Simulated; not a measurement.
## MnCuO2: parallel and opposed starts

Does MnCuO2 prefer parallel or opposed moments?

Program: an electronic-structure code. Level of theory: PBEsol with U = 6 eV on Cu d and U = 4 eV on Mn d; plane-wave spin-polarised DFT, collinear, default PAW files, self-consistent single point. Results are calculated unless marked as measured.

This is a report of a sequence of runs, with most program output left out.

### Step 1. Set-up

Symmetry: C2/m, No. 12, monoclinic system. The conventional cell has a = 5.575 Å, b = 2.893 Å, c = 5.875 Å, α = 90.00°, β = 103.97°, γ = 90.00°. Nearest to Mn lie 6 O at 1.94 to 2.25 Å. Nearest to Cu lie 2 O at 1.83 Å. Nearest to O lie 1 Cu at 1.83 Å and 3 Mn at 1.94 to 2.25 Å. Farther neighbours and most contacts between anions are not listed.

### Step 2. Start 1: ferro ++

The first start has every moment pointing the same way.

Input file input.yaml:

```yaml
crystal:
  lattice:
    - [2.7876207775, -1.44638316, 0.0]
    - [2.7876207775, 1.44638316, 0.0]
    - [-1.4182248592, 0.0, 5.7007968161]
  atoms:
    - { symbol: Mn, position: [0.0, 0.0, 0.0], spin: 4.5 }
    - { symbol: Cu, position: [0.5, 0.5, 0.5], spin: 1.0 }
    - { symbol: O, position: [0.59503922, 0.59503922, 0.82002781] }
    - { symbol: O, position: [0.40496078, 0.40496078, 0.17997219] }
magnetization:
  spin_polarized: true
kpoints:
  mp_grid: { grid: [12, 12, 6] }
hamiltonian:
  xc: pbesol
  hubbard:
    sites:
      - { species: Cu, l: d, u_eff: 6.0 }
      - { species: Mn, l: d, u_eff: 4.0 }
    projectors: ortho-atomic
scf:
  occupations: { method: fermi_dirac, width: 0.05 }
checkpoint:
  write: ground.run
  compress: false
  write_wavefunctions: false
  write_every: 100000
output:
  write_density: true
  write_potential: true
  elf: true
  volumetric_format: npy
```

Command:

```
> dft run input.yaml --threads 4 --pin off --max-ram 8192MiB --backend cpu --events-out ev --progress --plain --runs-dir out
```

Wall time 19 s (4 threads of Arm Neoverse V1, shared host); peak memory 0.85 GiB.

Site moment by atom:

```csv
atom,site moment (μB)
Mn1,3.40
Cu2,-0.01
O3,-0.02
O4,-0.02
```

The run ends ferromagnetic, with moments up to 3.40 μB; some typed moments fell under 0.15 μB.

Spin density in the ac plane of the conventional cell at fractional y = 0.000, with atoms of Mn and Cu and O within 0.2 Å of it.

Values in e/Å³, 15 rows by 15 columns, each cell a mean:
```
 4.2  1.4  0.2  0.0  0.0  0.0  0.0  0.0  0.0  0.0  0.0  0.0  0.2  1.2  4.2
 0.9  0.3  0.1  0.0  0.0  0.0  0.0  0.0 -0.1  0.0  0.1  0.0  0.1  0.5  1.1
 0.1  0.0  0.0  0.0  0.0  0.0  0.0  0.0  0.0  0.1  0.1  0.0  0.0  0.1  0.2
 0.0  0.0  0.0  0.0  0.0  0.0  0.0  0.0  0.1  0.0  0.0  0.0  0.0  0.0  0.0
 0.0  0.0  0.0  0.0  0.0  0.0  0.0  0.0  0.0  0.0  0.0  0.0  0.0  0.0  0.0
 0.0  0.0  0.0  0.0  0.0  0.0  0.0  0.0  0.0  0.0  0.0  0.0  0.0  0.0  0.0
 0.0  0.0  0.0  0.0  0.0  0.0  0.0  0.0  0.0  0.0  0.0  0.0  0.0  0.0  0.0
 0.0  0.0  0.0  0.0  0.0  0.0  0.0  0.0  0.0  0.0  0.0  0.0  0.0  0.0  0.0
 0.0  0.0  0.0  0.0  0.0  0.0  0.0  0.0  0.0  0.0  0.0  0.0  0.0  0.0  0.0
 0.0  0.0  0.0  0.0  0.0  0.0  0.0  0.0  0.0  0.0  0.0  0.0  0.0  0.0  0.0
 0.0  0.0  0.0  0.0  0.0  0.0  0.0  0.0  0.0  0.0  0.0  0.0  0.0  0.0  0.0
 0.0  0.1  0.0  0.0  0.0  0.0  0.0  0.0  0.0  0.0  0.0  0.0  0.0  0.0  0.0
 0.3  0.3  0.1  0.0  0.0  0.2 -0.1 -0.1  0.0  0.0  0.0  0.0  0.0  0.1  0.2
 2.4  1.4  0.3  0.0  0.0  0.0  0.0  0.0  0.0  0.0  0.0  0.0  0.1  0.3  1.2
 6.5  2.7  0.4  0.1  0.0  0.0  0.0  0.0  0.0  0.0  0.0  0.0  0.1  1.0  4.4
```
Columns run along a (5.6 Å), rows up along c (5.9 Å), edges of the conventional cell, whose origin can differ from the input's. Atoms in or near the plane, at fractional coordinates: Mn at (0.00, 0.00), Cu at (0.50, 0.50), O at (0.60, 0.82), O at (0.40, 0.18).

Valence density in the ac plane of the conventional cell at fractional y = 0.000, with atoms of Mn and Cu and O within 0.2 Å of it. It is the smooth field of the valence electrons, not physical close to the nuclei.

Ten steps, logarithmic in the rise over the least value, from '_' (0 e/Å³) to '@' (51 e/Å³), each cell a mean:
```
##==..__________..::......==##
--..__________::====--....::==
____________..--++++==..______
____________..--====::________
______________..::::..________
____________..--==::__________
__________..++%%##==..________
__________::##@@%%==__________
__________::++##++..__________
__________..::::..____________
________..::----..____________
________::==++==..____________
::..__..--++++==..__________..
**==::..::----::__________..==
%%**::__......__________..==##
```
Columns run along a (5.6 Å), rows up along c (5.9 Å), edges of the conventional cell, whose origin can differ from the input's. Atoms in or near the plane, at fractional coordinates: Mn at (0.00, 0.00), Cu at (0.50, 0.50), O at (0.60, 0.82), O at (0.40, 0.18).

ELF in the ac plane of the conventional cell at fractional y = 0.000, with atoms of Mn and Cu and O within 0.2 Å of it. It is the smooth field of the valence electrons, not physical close to the nuclei.

Ten even steps from '_' (0.02) to '@' (0.85), each cell a mean:
```
@@++::____....--**####==..++%%
==::________--##%%%%@@**..--++
..________..++%%**++@@##......
__________..++%%%%%%%%++..____
__________..--++**++==..______
__________....::::....________
....____....--**++::....____..
....__....::++@@**::....__....
________....--==--....________
________....::::....__________
______..++##%%%%**::__________
______--%%%%**%%%%--__________
::::..==@@##++%%##::________..
##++::--%%%%%%##--..______::++
@@##--..==++==::..::::....++@@
```
Columns run along a (5.6 Å), rows up along c (5.9 Å), edges of the conventional cell, whose origin can differ from the input's. Atoms in or near the plane, at fractional coordinates: Mn at (0.00, 0.00), Cu at (0.50, 0.50), O at (0.60, 0.82), O at (0.40, 0.18).

### Step 3. Order 2, typed as antiferro q=(0,1/2,1/2) +−−+

Wavevectors q are in fractions of the reciprocal vectors of the first cell as typed.

Opposed moments come next; the k mesh has the same density, so that energies compare.

The shells start from the occupation matrices of the lowest run so far, in the hope that the orders share one orbital state.

This order needs a doubled cell of 8 atoms.

Input file input.yaml:

```yaml
crystal:
  lattice:
    - [2.7876207775, -1.44638316, 0.0]
    - [5.575241555, 2.89276632, 0.0]
    - [1.3693959183, 1.44638316, 5.7007968161]
  atoms:
    - { symbol: Mn, position: [0.0, 0.0, 0.0], spin: 4.5 }
    - { symbol: Mn, position: [0.0, 0.5, 0.0], spin: -4.5 }
    - { symbol: Cu, position: [0.5, 0.0, 0.5], spin: -1.0 }
    - { symbol: Cu, position: [0.5, 0.5, 0.5], spin: 1.0 }
    - { symbol: O, position: [0.59503922, 0.887505705, 0.82002781] }
    - { symbol: O, position: [0.59503922, 0.387505705, 0.82002781] }
    - { symbol: O, position: [0.40496078, 0.112494295, 0.17997219] }
    - { symbol: O, position: [0.40496078, 0.612494295, 0.17997219] }
magnetization:
  spin_polarized: true
kpoints:
  mp_grid: { grid: [12, 6, 6] }
hamiltonian:
  xc: pbesol
  hubbard:
    occupation_matrices:
      a0_more:
        matrix:
          - [0.9972, 0.0007, 0.0, -0.0012, 0.0]
          - [0.0007, 0.9875, 0.0, 0.0073, 0.0]
          - [0.0, 0.0, 0.6991, 0.0, -0.2091]
          - [-0.0012, 0.0073, 0.0, 0.9913, 0.0]
          - [0.0, 0.0, -0.2091, 0.0, 0.8497]
      a0_less:
        matrix:
          - [0.0569, 0.0085, 0.0, 0.0047, 0.0]
          - [0.0085, 0.111, 0.0, -0.037, 0.0]
          - [0.0, 0.0, 0.2043, 0.0, 0.1002]
          - [0.0047, -0.037, 0.0, 0.1134, 0.0]
          - [0.0, 0.0, 0.1002, 0.0, 0.1365]
      a1_more:
        matrix:
          - [0.901, 0.0068, 0.0, -0.001, 0.0]
          - [0.0068, 0.9946, 0.0, 0.0001, 0.0]
          - [0.0, 0.0, 0.9953, 0.0, 0.0001]
          - [-0.001, 0.0001, 0.0, 0.9965, 0.0]
          - [0.0, 0.0, 0.0001, 0.0, 0.9971]
      a1_less:
        matrix:
          - [0.9005, 0.0058, 0.0, -0.0017, 0.0]
          - [0.0058, 0.9911, 0.0, 0.0001, 0.0]
          - [0.0, 0.0, 0.9866, 0.0, 0.0015]
          - [-0.0017, 0.0001, 0.0, 0.9961, 0.0]
          - [0.0, 0.0, 0.0015, 0.0, 0.9969]
    sites:
      - { site: 0, l: d, u_eff: 4.0, starting_ns: [{ spin: up, occupation_matrix: a0_more }, { spin: down, occupation_matrix: a0_less }] }
      - { site: 1, l: d, u_eff: 4.0, starting_ns: [{ spin: up, occupation_matrix: a0_less }, { spin: down, occupation_matrix: a0_more }] }
      - { site: 2, l: d, u_eff: 6.0, starting_ns: [{ spin: up, occupation_matrix: a1_less }, { spin: down, occupation_matrix: a1_more }] }
      - { site: 3, l: d, u_eff: 6.0, starting_ns: [{ spin: up, occupation_matrix: a1_more }, { spin: down, occupation_matrix: a1_less }] }
    projectors: ortho-atomic
scf:
  occupations: { method: fermi_dirac, width: 0.05 }
  lower_state_search: "off"
checkpoint:
  write: ground.run
  compress: false
  write_wavefunctions: false
  write_every: 100000
```

It took 58 s on 4 threads; peak memory 2 GiB.

Site moment by atom:

```csv
atom,site moment (μB)
Mn1,3.37
Mn2,-3.37
Cu3,0.00
Cu4,0.00
O5,0.03
O6,-0.03
O7,0.03
O8,-0.03
```

The run ends antiferromagnetic, with moments up to 3.37 μB; some typed moments fell under 0.15 μB, 5.70 meV an atom below the first run in free energy.

### Step 4. Start 3: antiferro q=(1/2,1/2,0) +−−+

A self-consistent run from these starting moments shows which magnetic state they lead to.

To compare like with like, the orbital state of the lowest run so far is carried over.

The cell is doubled to 8 atoms to hold this order.

This run holds the same structure in another cell (a 3.141 → 6.281 Å, b 6.281 → 5.575 Å, c 6.039 → 5.875 Å, α 71.8 → 104.0°, β 84.8 → 102.4°, γ 54.8 → 27.4°).

Input file input.yaml:

```yaml
crystal:
  lattice:
    - [5.575241555, -2.89276632, 0.0]
    - [5.575241555, 0.0, 0.0]
    - [-1.4182248592, 0.0, 5.7007968161]
  atoms:
    - { symbol: Mn, position: [0.0, 0.0, 0.0], spin: 4.5 }
    - { symbol: Mn, position: [0.5, 0.0, 0.0], spin: -4.5 }
    - { symbol: Cu, position: [0.0, 0.5, 0.5], spin: -1.0 }
    - { symbol: Cu, position: [0.5, 0.5, 0.5], spin: 1.0 }
    - { symbol: O, position: [0.0, 0.59503922, 0.82002781] }
    - { symbol: O, position: [0.5, 0.59503922, 0.82002781] }
    - { symbol: O, position: [0.0, 0.40496078, 0.17997219] }
    - { symbol: O, position: [0.5, 0.40496078, 0.17997219] }
magnetization:
  spin_polarized: true
kpoints:
  mp_grid: { grid: [6, 12, 6] }
hamiltonian:
  xc: pbesol
  hubbard:
    occupation_matrices:
      a0_more:
        matrix:
          - [0.9962, 0.0002, 0.0008, -0.0012, 0.0006]
          - [0.0002, 0.9875, -0.0047, 0.0057, -0.0035]
          - [0.0008, -0.0047, 0.6957, 0.0015, -0.2161]
          - [-0.0012, 0.0057, 0.0015, 0.9919, 0.001]
          - [0.0006, -0.0035, -0.2161, 0.001, 0.8415]
      a0_less:
        matrix:
          - [0.0616, 0.0098, 0.0013, 0.0043, -0.0001]
          - [0.0098, 0.1197, -0.0027, -0.0361, -0.0002]
          - [0.0013, -0.0027, 0.2085, -0.0007, 0.0986]
          - [0.0043, -0.0361, -0.0007, 0.1189, 0.0003]
          - [-0.0001, -0.0002, 0.0986, 0.0003, 0.1362]
      a1_more:
        matrix:
          - [0.9031, 0.0073, 0.0001, -0.0014, -0.0003]
          - [0.0073, 0.9935, -0.0032, 0.0, 0.0003]
          - [0.0001, -0.0032, 0.9905, -0.0001, 0.0007]
          - [-0.0014, 0.0, -0.0001, 0.9963, 0.0001]
          - [-0.0003, 0.0003, 0.0007, 0.0001, 0.997]
      a1_less:
        matrix:
          - [0.8981, 0.005, 0.0001, -0.0012, 0.0003]
          - [0.005, 0.994, 0.0037, 0.0002, -0.0003]
          - [0.0001, 0.0037, 0.991, 0.0, 0.0008]
          - [-0.0012, 0.0002, 0.0, 0.9963, -0.0001]
          - [0.0003, -0.0003, 0.0008, -0.0001, 0.9971]
    sites:
      - { site: 0, l: d, u_eff: 4.0, starting_ns: [{ spin: up, occupation_matrix: a0_more }, { spin: down, occupation_matrix: a0_less }] }
      - { site: 1, l: d, u_eff: 4.0, starting_ns: [{ spin: up, occupation_matrix: a0_less }, { spin: down, occupation_matrix: a0_more }] }
      - { site: 2, l: d, u_eff: 6.0, starting_ns: [{ spin: up, occupation_matrix: a1_less }, { spin: down, occupation_matrix: a1_more }] }
      - { site: 3, l: d, u_eff: 6.0, starting_ns: [{ spin: up, occupation_matrix: a1_more }, { spin: down, occupation_matrix: a1_less }] }
    projectors: ortho-atomic
scf:
  occupations: { method: fermi_dirac, width: 0.05 }
  lower_state_search: "off"
checkpoint:
  write: ground.run
  compress: false
  write_wavefunctions: false
  write_every: 100000
```

Run time: 27 s. Hardware: 4 threads; peak memory 1.9 GiB.

Site moment by atom:

```csv
atom,site moment (μB)
Mn1,3.37
Mn2,-3.37
Cu3,0.02
Cu4,-0.02
O5,0.08
O6,-0.08
O7,0.08
O8,-0.08
```

The run ends antiferromagnetic, with moments up to 3.37 μB; some typed moments fell under 0.15 μB, 1.96 meV an atom above the first run in free energy.

### Step 5. Run 4 (antiferro q=(0,0,1/2) +−+−)

To compare like with like, the orbital state of the lowest run so far is carried over.

This order needs a doubled cell of 8 atoms.

This run holds the same structure in another cell (a 6.281 → 3.141 Å, b 5.575 → 3.141 Å, c 5.875 → 11.749 Å, α 104.0 → 102.4°, γ 27.4 → 54.8°).

input.yaml, as its differences from that of step 4:

```diff
@@ -2,14 +2,14 @@
   lattice:
-    - [5.575241555, -2.89276632, 0.0]
-    - [5.575241555, 0.0, 0.0]
-    - [-1.4182248592, 0.0, 5.7007968161]
+    - [2.7876207775, -1.44638316, 0.0]
+    - [2.7876207775, 1.44638316, 0.0]
+    - [-2.8364497184, 0.0, 11.4015936322]
   atoms:
     - { symbol: Mn, position: [0.0, 0.0, 0.0], spin: 4.5 }
-    - { symbol: Mn, position: [0.5, 0.0, 0.0], spin: -4.5 }
-    - { symbol: Cu, position: [0.0, 0.5, 0.5], spin: -1.0 }
-    - { symbol: Cu, position: [0.5, 0.5, 0.5], spin: 1.0 }
-    - { symbol: O, position: [0.0, 0.59503922, 0.82002781] }
-    - { symbol: O, position: [0.5, 0.59503922, 0.82002781] }
-    - { symbol: O, position: [0.0, 0.40496078, 0.17997219] }
-    - { symbol: O, position: [0.5, 0.40496078, 0.17997219] }
+    - { symbol: Mn, position: [0.0, 0.0, 0.5], spin: -4.5 }
+    - { symbol: Cu, position: [0.5, 0.5, 0.25], spin: 1.0 }
+    - { symbol: Cu, position: [0.5, 0.5, 0.75], spin: -1.0 }
+    - { symbol: O, position: [0.59503922, 0.59503922, 0.410013905] }
+    - { symbol: O, position: [0.59503922, 0.59503922, 0.910013905] }
+    - { symbol: O, position: [0.40496078, 0.40496078, 0.089986095] }
+    - { symbol: O, position: [0.40496078, 0.40496078, 0.589986095] }
 magnetization:
@@ -17,3 +17,3 @@
 kpoints:
-  mp_grid: { grid: [6, 12, 6] }
+  mp_grid: { grid: [12, 12, 3] }
 hamiltonian:
@@ -53,4 +53,4 @@
       - { site: 1, l: d, u_eff: 4.0, starting_ns: [{ spin: up, occupation_matrix: a0_less }, { spin: down, occupation_matrix: a0_more }] }
-      - { site: 2, l: d, u_eff: 6.0, starting_ns: [{ spin: up, occupation_matrix: a1_less }, { spin: down, occupation_matrix: a1_more }] }
-      - { site: 3, l: d, u_eff: 6.0, starting_ns: [{ spin: up, occupation_matrix: a1_more }, { spin: down, occupation_matrix: a1_less }] }
+      - { site: 2, l: d, u_eff: 6.0, starting_ns: [{ spin: up, occupation_matrix: a1_more }, { spin: down, occupation_matrix: a1_less }] }
+      - { site: 3, l: d, u_eff: 6.0, starting_ns: [{ spin: up, occupation_matrix: a1_less }, { spin: down, occupation_matrix: a1_more }] }
     projectors: ortho-atomic
```

Elapsed: 52 s, on 4 threads; peak memory 1.8 GiB.

The run ends antiferromagnetic, with moments up to 3.40 μB; some typed moments fell under 0.15 μB, 0.598 meV an atom above the first run in free energy.

### Step 6. Run 5 (antiferro q=(1/2,1/2,1/2) +−+−)

The shells start from the occupation matrices of the lowest run so far, in the hope that the orders share one orbital state.

This order needs a doubled cell of 8 atoms.

This run holds the same structure in another cell (a 3.141 → 6.281 Å, b 3.141 → 5.575 Å, c 11.749 → 6.039 Å, α 102.4 → 76.9°, β 102.4 → 71.8°, γ 54.8 → 27.4°).

input.yaml, the sections that differ from step 5:

```yaml
crystal:
  lattice:
    - [5.575241555, -2.89276632, 0.0]
    - [5.575241555, 0.0, 0.0]
    - [1.3693959183, -1.44638316, 5.7007968161]
  atoms:
    - { symbol: Mn, position: [0.0, 0.0, 0.0], spin: 4.5 }
    - { symbol: Mn, position: [0.5, 0.0, 0.0], spin: -4.5 }
    - { symbol: Cu, position: [0.75, 0.5, 0.5], spin: 1.0 }
    - { symbol: Cu, position: [0.25, 0.5, 0.5], spin: -1.0 }
    - { symbol: O, position: [0.589986095, 0.59503922, 0.82002781] }
    - { symbol: O, position: [0.089986095, 0.59503922, 0.82002781] }
    - { symbol: O, position: [0.910013905, 0.40496078, 0.17997219] }
    - { symbol: O, position: [0.410013905, 0.40496078, 0.17997219] }
kpoints:
  mp_grid: { grid: [12, 12, 12] }
# magnetization, hamiltonian, scf, checkpoint: as in step 5
```

Wall time 3.9 min (4 threads); peak memory 6 GiB.

The run ends antiferromagnetic, with moments up to 3.38 μB; some typed moments fell under 0.15 μB, 2.10 meV an atom above the first run in free energy.

### Step 7. Run 6 (antiferro q=(0,1/2,0) +−+−)

To compare like with like, the orbital state of the lowest run so far is carried over.

The cell is doubled to 8 atoms to hold this order.

This run holds the same structure in another cell (a 6.281 → 3.141 Å, b 5.575 → 6.281 Å, c 6.039 → 5.875 Å, α 76.9 → 102.4°, β 71.8 → 102.4°, γ 27.4 → 54.8°).

input.yaml, as its differences from that of step 6:

```diff
@@ -2,14 +2,14 @@
   lattice:
-    - [5.575241555, -2.89276632, 0.0]
-    - [5.575241555, 0.0, 0.0]
-    - [1.3693959183, -1.44638316, 5.7007968161]
+    - [2.7876207775, -1.44638316, 0.0]
+    - [5.575241555, 2.89276632, 0.0]
+    - [-1.4182248592, 0.0, 5.7007968161]
   atoms:
     - { symbol: Mn, position: [0.0, 0.0, 0.0], spin: 4.5 }
-    - { symbol: Mn, position: [0.5, 0.0, 0.0], spin: -4.5 }
-    - { symbol: Cu, position: [0.75, 0.5, 0.5], spin: 1.0 }
-    - { symbol: Cu, position: [0.25, 0.5, 0.5], spin: -1.0 }
-    - { symbol: O, position: [0.589986095, 0.59503922, 0.82002781] }
-    - { symbol: O, position: [0.089986095, 0.59503922, 0.82002781] }
-    - { symbol: O, position: [0.910013905, 0.40496078, 0.17997219] }
-    - { symbol: O, position: [0.410013905, 0.40496078, 0.17997219] }
+    - { symbol: Mn, position: [0.0, 0.5, 0.0], spin: -4.5 }
+    - { symbol: Cu, position: [0.5, 0.25, 0.5], spin: 1.0 }
+    - { symbol: Cu, position: [0.5, 0.75, 0.5], spin: -1.0 }
+    - { symbol: O, position: [0.59503922, 0.29751961, 0.82002781] }
+    - { symbol: O, position: [0.59503922, 0.79751961, 0.82002781] }
+    - { symbol: O, position: [0.40496078, 0.20248039, 0.17997219] }
+    - { symbol: O, position: [0.40496078, 0.70248039, 0.17997219] }
 magnetization:
@@ -17,3 +17,3 @@
 kpoints:
-  mp_grid: { grid: [12, 12, 12] }
+  mp_grid: { grid: [12, 6, 6] }
 hamiltonian:
```

Elapsed: 1.7 min, on 4 threads; peak memory 2.1 GiB.

The run ends antiferromagnetic, with moments up to 3.37 μB; some typed moments fell under 0.15 μB, 5.81 meV an atom below the first run in free energy.

(Part 1 of 2 ends here.)

[Logs and program files are shortened in this print: banners, set-up blocks, solver, clock and traceback lines can be left out without a mark of their own.]

[Logs are printed without paths, hosts, clocks, repeated set-up lines and the standing remarks that a program may print on its own settings, such as how far it seeks lower states.]

[Hosts, paths, dates, database ids (printed as entryN), source tags and the programs' standing remarks are cut or masked in the printed files.]

[Where a cell is said to come from a database of computed structures, the database is the Materials Project.]
